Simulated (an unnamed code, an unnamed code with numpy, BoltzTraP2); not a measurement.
# LuCuS2: |S| of electrons against n = N_ionised, fitted and tested on a withheld row

System: LuCuS2, 1 Lu, 1 Cu and 2 S in the cell, space group P3m1. Cell as run: a = 3.799, b = 3.799, c = 5.989 Å, angles 90.0, 90.0, 120.0°, 4 atoms. From the study “LuCuS2: polar coupling, polarons and model mobilities”.

Method: DFT PBEsol, scalar-relativistic, plane waves, PAW (unnamed code). Settings shared by all rows: cutoff 420 eV. The relaxation-time mobilities include in-scattering, computed again from the inputs after a first pass without it. The continuum model cannot tell whether a carrier traps itself on a few atoms, as holes do in many halides and oxides. Two models stand side by side: the polaron model dresses the carrier and counts polar modes alone, while the relaxation-time model keeps the bare mass and adds acoustic and impurity scattering, so their mobilities need not agree. Hellwarth's formula also reads low where kT is well under the phonon energy, by about 3kT/2ħω. These are closed-form models on parabolic, isotropic bands, good for trends.

Parabolic valleys; elastic rates added, polar scattering with in-scattering (Rode's ladder).

Results; the value marked ? is withheld:

| n = N_ionised (cm⁻³) | \|S\| of electrons (μV/K) |
| --- | --- |
| 1.000e15 | 1130 |
| 1.000e16 | 932 |
| 1.000e17 | 736 |
| 1.000e18 | ? |
| 1.000e19 | 365 |
| 1.000e20 | 183 |

Q: Choose a law, fit it, and give the withheld |S| of electrons (n = N_ionised = 1.000e18 cm⁻³).

**Law.** For a non-degenerate semiconductor the Seebeck coefficient moves by (k/e) ln 10 = 198 μV/K for each decade of carriers, a straight line in log10 n. Only rows with |S| over 200 μV/K (a picked bound, near the onset of degeneracy) and past any maximum of |S| are used. In symbols, S = c0 + c1 log10 n, with |S| of electrons in μV/K.

**Fit.** Least squares on 4 rows: the means are 16.75 for log10 n and 790.75 for the value; the sums about the means are Sxx = 8.75 and Sxy = -1671.25. So c1 = Sxy/Sxx = -191 and c0 = 790.75 − c1 × 16.75 = 3990.

| n = N_ionised (cm⁻³) | log10 n | computed | fit | computed − fit |
| --- | --- | --- | --- | --- |
| 1.000e15 | 15 | 1130 | 1125.0 | 5.0 |
| 1.000e16 | 16 | 932 | 934.0 | -2.0 |
| 1.000e17 | 17 | 736 | 743.0 | -7.0 |
| 1.000e19 | 19 | 365 | 361.0 | 4.0 |

The slope is -191 μV/K a decade, 96 % of the non-degenerate 198.

**Prediction.** At n = N_ionised = 1.000e18 cm⁻³, log10 n = 18, so the law predicts 552.0 μV/K. The computed value is 547 μV/K, 5.0 below the prediction (0.9 % of it). The row lies between fitted rows, so this is an interpolation. The miss is about equal to the rms residual of the fit, 4.8.

Wall times in the study that this comes from, which may hold more runs than are used here (PBEsol, LuCuS2, 4 atoms), all on 2 threads of AMD EPYC 9R45 (Zen 5), shared host:

| program | run | k-mesh | cutoff | dense mesh | runs | wall time |
| --- | --- | --- | --- | --- | --- | --- |
| unnamed code | SCF | 6×6×4 | 420 eV | – | 1 | 1.9 s |
| unnamed code | cell relaxation | 9×9×6 | 420 eV | – | 2 | 6.3 to 20 s each |
| unnamed code | SCF, dense-mesh levels and bands, from a saved state | 9×9×6 | 420 eV | 18×18×10 | 1 | 12 s |
| unnamed code | SCF and states at listed k-points, from a saved state | 9×9×6 | 420 eV | – | 1 | 7 s |
| BoltzTraP2 | BoltzTraP2 interpolation and integration | – | – | 18×18×10 | 1 | 2.4 s |
| unnamed code | relaxation of atoms and states at listed k-points | 6×6×4 | 420 eV | – | 6 | 4.5 to 10 s each |
| unnamed code | DFPT phonons | 9×9×6 | 420 eV | – | 1 | 1.9 min |

[Hosts, paths, dates, database ids (printed as entryN), source tags and the programs' standing remarks are cut or masked in the printed files.]
